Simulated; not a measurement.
## Debugging a many-body input for AlAs (F-43m)

What is wrong with this input for AlAs (F-43m)?

Main program and level: unnamed code; G0W0 on PBE, plane waves, PAW; PAW set soft_1.

## Step 1: The starting structure

It takes space group F-43m (No. 216, cubic). The conventional cell has a = 5.661 Å, b = 5.661 Å, c = 5.661 Å, α = 90.00°, β = 90.00°, γ = 90.00°. Al has 4 As at 2.45 Å nearest. Nearest to As lie 4 Al at 2.45 Å. Farther neighbours are not listed.

As a file:

```cif
data_structure
_symmetry_space_group_name_H-M 'F-43m'
_symmetry_Int_Tables_number 216
_cell_length_a 5.6608
_cell_length_b 5.6608
_cell_length_c 5.6608
_cell_angle_alpha 90.000
_cell_angle_beta 90.000
_cell_angle_gamma 90.000
_cell_volume 181.40
loop_
_atom_site_label
_atom_site_type_symbol
_atom_site_symmetry_multiplicity
_atom_site_Wyckoff_symbol
_atom_site_fract_x
_atom_site_fract_y
_atom_site_fract_z
_atom_site_occupancy
Al1 Al 4 a 0.00000 0.00000 0.00000 1
As1 As 4 d 0.25000 0.25000 0.75000 1
```

The cell and positions come from the Crystallography Open Database and are kept as given unless a step says otherwise.

## Step 2: First try

Input file input.yaml:

```yaml
crystal:
  lattice:
    - [0.0, 2.8304, 2.8304]
    - [2.8304, 0.0, 2.8304]
    - [2.8304, 2.8304, 0.0]
  atoms:
    - { symbol: Al, position: [0.0, 0.0, 0.0] }
    - { symbol: As, position: [0.25, 0.25, 0.25] }
kpoints:
  mp_grid: { grid: [1, 1, 1] }
hamiltonian:
  xc: pbe
  pseudopotentials: { kind: paw, paw: { folder: soft_1 } }
scf:
  occupations: { method: fixed }
gw:
  n_empty_bands: 73
  ecut_chi: 80
  qp_bands: [v2, c2]
  qp_kpoints: band_edges
  screening: { model: contour_deformation }
```

Launch:

```console
dft run input.yaml --threads 3 --pin off --max-ram 92160MiB --backend cuda --events-out ev --progress --plain --runs-dir out --devices 1 --max-vram 13GiB
```

Numbers of over 12 decimals in the logs are rounded to 6 here.

The log of the run:

```text
GPUs: using 1 of 1 available (devices: 1).
Engine: dft, x86_64-unknown-linux-gnu
Pseudopotentials: kind: paw
Pseudopotential: Al, paw, valence charge 3, recommended cutoff 420 eV (normal), soft_1/Al.paw
Pseudopotential: As, paw, valence charge 15, recommended cutoff 420 eV (normal), soft_1/As.paw
Functional definition: PBE
  parameter kappa = 0.804
  parameter beta = 0.066725
  exchange = pbe_x(kappa = kappa, mu = beta*pi^2/3)
  correlation = pbe_c(beta = beta)
device memory: the entry about to start is reckoned to put 0.4 GiB on a device that reports 30.5 GiB free (of which the cap on the GPU budget leaves the run 13.0 GiB)
GPU FFT provider: cuFFT
GPU libraries: cuBLAS 13.8.2, cuFFT 12.4.0, cuSOLVER 12.3.4
Crystal: 2 atoms, lattice volume = 45.350 Å³
Basis set: ecut = 420 eV, 893 PW (Γ)
Bands: 13, of which v1, the nominal top of the filled ones, is band 9 counted from 1 (8 counted from 0)
Symmetry: 24 space group operations
Space group: F-43m (ITA 216), of the structure as read, at distance tolerance 3.6e-5 Å
k-points: 1
Non-local potential: Al, projectors of the file, l = 0: 2, l = 1: 2, l = 2: 1
Non-local potential: As, projectors of the file, l = 0: 2, l = 1: 2, l = 2: 3, l = 3: 1
PAW form: soft (Blöchl's): semilocal exchange-correlation on the pseudo side does not see the compensation charge
PAW one-centre angular grid: Al, 110 points (default); XC on 64 Gauss nodes
PAW one-centre angular grid: As, 590 points (default); XC on 64 Gauss nodes
Initial density: superposition of atomic densities (chi_scale 0.1, normalization cell, long waves kept (reshape's long-wave potential 0.00 eV rms))
Initial wavefunctions: pseudopotential atomic-orbital guess
GPU buffer pool allocated for 19683 grid points (all kernels)
GPU transforms: local potential and band sums: pruned to the plane-wave sphere, on 25×25×25
Functional: x = pbe(κ = 0.804, μ = 0.219515), c = pbe(β = 0.066725)
SCF iter   1: F=—  HF=-5381.764087 eV  |F-HF|=—  |Δ(HF+E_count)|=         —  Δρ=9.02e-2  dr2=5.86e0  ethr=3.10e-3  ⟨swp⟩=4.0  Hψ=64  notcnv=0
preconditioner: auto → none  [insulator: Δε(μ)=2.175 eV  Ē_g=6.971 eV  n_scr=14 (ndim 8)  ℏωp=15.6 eV  f_vac=0.000  ε∞_Penn≈6.0]
SCF iter   2: F=—  HF=-5380.309540 eV  |F-HF|=—  |Δ(HF+E_count)|=    1.45e0  Δρ=4.36e-2  dr2=6.17e-1  ethr=3.10e-3  ⟨swp⟩=3.0  Hψ=37  notcnv=0
SCF iter   3: F=—  HF=-5380.312736 eV  |F-HF|=—  |Δ(HF+E_count)|=   3.20e-3  Δρ=1.73e-2  dr2=1.08e-1  ethr=3.10e-3  ⟨swp⟩=2.0  Hψ=23  notcnv=0
SCF iter   4: F=—  HF=-5380.355103 eV  |F-HF|=—  |Δ(HF+E_count)|=   4.24e-2  Δρ=2.57e-3  dr2=1.94e-3  ethr=6.03e-4  ⟨swp⟩=2.0  Hψ=21  notcnv=0
SCF iter   5: F=—  HF=-5380.356993 eV  |F-HF|=—  |Δ(HF+E_count)|=   1.89e-3  Δρ=5.43e-4  dr2=6.61e-5  ethr=1.08e-5  ⟨swp⟩=4.0  Hψ=30  notcnv=0
SCF iter   6: F=—  HF=-5380.357107 eV  |F-HF|=—  |Δ(HF+E_count)|=   1.14e-4  Δρ=7.77e-5  dr2=1.14e-6  ethr=3.67e-7  ⟨swp⟩=2.0  Hψ=26  notcnv=0
SCF iter   7: F=-5380.357110 eV  HF=-5380.357110 eV  |F-HF|=6.73e-9  |Δ(HF+E_count)|=   3.41e-6  Δρ=1.13e-5  dr2=4.37e-8  ethr=5.56e-10  ⟨swp⟩=5.0  Hψ=71  notcnv=0
SCF 1 converged in 7 iterations: F = -5380.357110 eV  dr2 = 4.37e-8
[...]
device memory: the entry about to start is reckoned to put 0.4 GiB on a device that reports 27.2 GiB free (of which the cap on the GPU budget leaves the run 13.0 GiB)
NSCF: frozen V_eff on 1 k-points
[...]
device memory: the entry about to start is reckoned to put 0.5 GiB on a device that reports 27.0 GiB free (of which the cap on the GPU budget leaves the run 13.0 GiB)
NSCF: frozen V_eff on 1 k-points
G₀W₀ screening: q 1/1
G₀W₀ self-energy: k 1/1
device memory: the entry about to start is reckoned to put 0.3 GiB on a device that reports 25.9 GiB free (of which the cap on the GPU budget leaves the run 13.0 GiB)
NSCF: frozen V_eff on 1 k-points
device memory: the entry about to start is reckoned to put 0.3 GiB on a device that reports 25.7 GiB free (of which the cap on the GPU budget leaves the run 13.0 GiB)
NSCF: frozen V_eff on 1 k-points
device memory: the entry about to start is reckoned to put 0.3 GiB on a device that reports 25.7 GiB free (of which the cap on the GPU budget leaves the run 13.0 GiB)
NSCF: frozen V_eff on 1 k-points
device memory: the entry about to start is reckoned to put 0.3 GiB on a device that reports 25.7 GiB free (of which the cap on the GPU budget leaves the run 13.0 GiB)
NSCF: frozen V_eff on 1 k-points
SCF converged after 7 iterations
Free energy (F): -5380.357110 eV
Harris-Foulkes:  -5380.357110 eV  (|F-HF|=6.73e-9)
Internal energy: -5380.357110 eV  (E = F + TS)
E sigma→0 (E₀):  -5380.357110 eV
Fermi energy:    7.250082 eV
--- Per-component energies (eV) ---
  E_band       = -219.463779
  E_kinetic    = 144.640214
  E_local      = -2422.531278  (includes V_loc(G=0)·N_el)
  E_nonlocal   = -385.403150
  E_hartree    = 1336.283423
  E_xc         = -111.192180
  E_vxc        = -107.204039  (∫ρ·V_xc dr)
  E_paw        = -2485.818075  (= ΣΔE_a)
  E_vpaw       = -121.527841  (= ΣTr[D̂ρ^β])
  E_aug_tail   = -0.000005  (compensation charges beyond the density's cutoff)
  E_ewald      = -1456.336059
  E_smearing   = -0.000000  (= −TS)
  E_closure    = 0.000000  (closes the sum)
  Σ components = -5380.357110   (vs F -5380.357110, Δ=0.00e0)
--- Band table (eV) ---
  k-point 0: bands = [... 5 lower, -4.5754, 7.2501, 7.2501, 7.2501, 9.2179, 10.9258, 10.9258, 10.9258]
--- G₀W₀: contour deformation, 6 samples at zero and on the imaginary axis and 1 off it, 1 q-point, 73 empty bands' worth ---
  eigenvalues of the whole cell's RPA ε∞ on this k-mesh (on a slab, of 1 + 4πα/V) = 105.8257, 105.8257, 105.8257; static W/v taken at q = 0 is 0.009450
  bands read: the sum over 82 bands ends inside a degenerate multiplet in 1 slot, whose members it reads at an even weight; the widest, k=0: bands 82 to 84 (counted from 1) at 1/3 each
  gw.qp_kpoints: band_edges: 1 of 1 stored k-point solved, in 1 pass; an edge of the gap read off the rows below is read off those points alone
    ik  band        ε_KS         Σx   Σc(E_QP)       V_xc       Z   E_QP_lin       E_QP  E_QP is
     0     8      7.2501   -19.2516     5.0691   -13.9604  0.7731     7.0277     7.0281  root
     0     9      7.2501   -19.2516     5.0691   -13.9604  0.7731     7.0277     7.0281  root
     0    10      9.2179    -7.4619    -6.5112   -13.7270  0.7868     8.9719     8.9717  root
     0    11     10.9258    -4.6253    -6.6329   -10.5122  0.7808    10.1870    10.1798  root
```

Wall time 4.5 s (1 × NVIDIA H100 80GB HBM3 (shared by 6 runs) with 3 threads of AMD EPYC 7R13 (Zen 3), shared host); peak memory 1 GiB.

In the SCF lines HF is the Harris–Foulkes energy and dr2 the Hartree energy of the density residual, in eV; the loop may stop once dr2 is under the threshold and the program's other checks hold. Hψ counts applications of the Hamiltonian.

Q: What is the fault?

The run ended normally, though the input holds a fault or crude settings.

The fault: G0W0 on a mesh far too coarse. So few points can't sample the density or the screening, and the band edges may lie elsewhere in the zone.

It printed a gap of 1.94 eV, which is an artefact of the settings.

## Step 3: A better input

G0W0 replaces the xc potential by the self-energy, built once from these orbitals. Only a window of levels is corrected, while the sums run over the empty bands that the input names. This step takes PAW set soft_1 files.

input.yaml: that of step 2 with these lines changed.

```diff
@@ -9,3 +9,3 @@
 kpoints:
-  mp_grid: { grid: [1, 1, 1] }
+  mp_grid: { grid: [6, 6, 6] }
 hamiltonian:
@@ -16,4 +16,4 @@
 gw:
-  n_empty_bands: 73
-  ecut_chi: 80
+  n_empty_bands: 135
+  ecut_chi: 120
   qp_bands: [v2, c2]
```

The log of the run:

```text
GPUs: using 1 of 1 available (devices: 1).
[...]
GPU FFT provider: cuFFT
GPU libraries: cuBLAS 13.8.2, cuFFT 12.4.0, cuSOLVER 12.3.4
Crystal: 2 atoms, lattice volume = 45.350 Å³
Basis set: ecut = 420 eV, 893 PW (Γ)
Bands: 13, of which v1, the nominal top of the filled ones, is band 9 counted from 1 (8 counted from 0)
[... 1 set-up line as in the run before ...]
[...]
k-points: 16 of 216 (time reversal used)
[...]
GPU buffer pool allocated for 19683 grid points (all kernels)
[...]
SCF iter   1: F=—  HF=-5394.730708 eV  |F-HF|=—  |Δ(HF+E_count)|=         —  Δρ=3.67e-2  dr2=6.87e-1  ethr=3.10e-3  ⟨swp⟩=4.0  Hψ=1075  notcnv=0  defer=24
[...]
SCF iter   7: F=-5394.599630 eV  HF=-5394.599630 eV  |F-HF|=4.75e-10  |Δ(HF+E_count)|=   1.85e-7  Δρ=1.63e-6  dr2=1.32e-9  ethr=5.56e-10  ⟨swp⟩=4.6  Hψ=893  notcnv=0
SCF 1 converged in 7 iterations: F = -5394.599630 eV  dr2 = 1.32e-9
[...]
0     8      6.1150   -15.7604     1.1855   -13.9383  0.7700     5.4737     5.4783  root
     0     9      6.1150   -15.7604     1.1855   -13.9383  0.7700     5.4737     5.4783  root
     0    10      8.1705    -9.6608    -3.8530   -13.8774  0.7831     8.5354     8.5340  root
     0    11     10.4150    -6.6754    -4.3157   -11.2063  0.7642    10.6309    10.6301  root
     1     8      5.8533   -15.6525     1.2580   -13.7492  0.7678     5.2031     5.2081  root
     1     9      5.8533   -15.6525     1.2580   -13.7492  0.7678     5.2031     5.2081  root
     1    10      8.9453    -8.5108    -3.9522   -12.7489  0.7779     9.2322     9.2312  root
     1    11     10.8499    -6.6583    -4.4595   -11.3340  0.7579    11.0669    11.0661  root
[...]
12     8      3.9487   -15.3626     2.0159   -12.6169  0.7458     3.2088     3.2190  root
    12     9      3.9487   -15.3626     2.0159   -12.6169  0.7458     3.2088     3.2190  root
    12    10      7.5569    -5.5225    -3.6077    -9.1299  0.7895     7.5566     7.5566  root
    12    11      8.4168    -6.5275    -3.6920   -10.3137  0.7861     8.5111     8.5109  root
[key lines of the parts left out:]
SCF converged after 7 iterations
Free energy (F): -5394.599630 eV
Fermi energy:    6.114961 eV
```

Elapsed: 17 s, on 1 × NVIDIA H100 80GB HBM3 (shared by 6 runs) with 3 threads; peak memory 1.1 GiB; 20 s of CPU time.

Numbers from this step:

```yaml
bands_summed: 144
rpa_eps_infinity_on_this_mesh_eigenvalues: 10.13, 10.13, 10.13
plane_waves_in_the_screening_matrix: 137
q_points_in_the_mesh: 216
g0w0_gap_on_the_mesh: 2.078 eV
k_of_the_valence_top: 0, 0, 0
k_of_the_conduction_bottom: 0, -0.5, -0.5
starting_gap_on_the_mesh: 1.442 eV
z_at_the_valence_top: 0.7700
z_at_the_conduction_bottom: 0.7895
least_direct_g0w0_gap_on_the_computed_points: 3.056 eV
```

The gap on the mesh goes from 1.44 eV to 2.08 eV, a correction of +0.64 eV. Between the two edge states, bare exchange in place of the xc potential would open the gap by 5.43 eV, and correlation takes back 4.79 eV.

## Step 4: Summary of results

| Property | Result |
| --- | --- |
| first try | converged after 4.5 s |
| better run | G0W0 gap on the mesh 2.08 eV (6×6×6 mesh, 135 empty bands, screening to 120 eV, PAW set soft_1 files) |

**Reading.** The second run differs in: mesh, empty bands and screening cutoff (eV). Bands and cutoff are finite, so the gap is not at the basis limit. The miss can reach some tenths of an eV and take either sign; the mesh is an error of its own. The many-body steps are scalar-relativistic: spin-orbit coupling is not in them.

[Paths, hosts, dates, memory and timing lines, banners, echoed tables and standing remarks are left out of the program output.]

[Logs are printed without paths, hosts, clocks, repeated set-up lines and the standing remarks that a program may print on its own settings, such as how far it seeks lower states.]

[Runs of the session that timed out or met a known fault of the program may be left out.]

[Cells called generated may have been cut or substituted from an entry of the Crystallography Open Database or the Materials Project.]

[Hosts, paths, dates, database ids (printed as entryN), source tags and the programs' standing remarks are cut or masked in the printed files.]
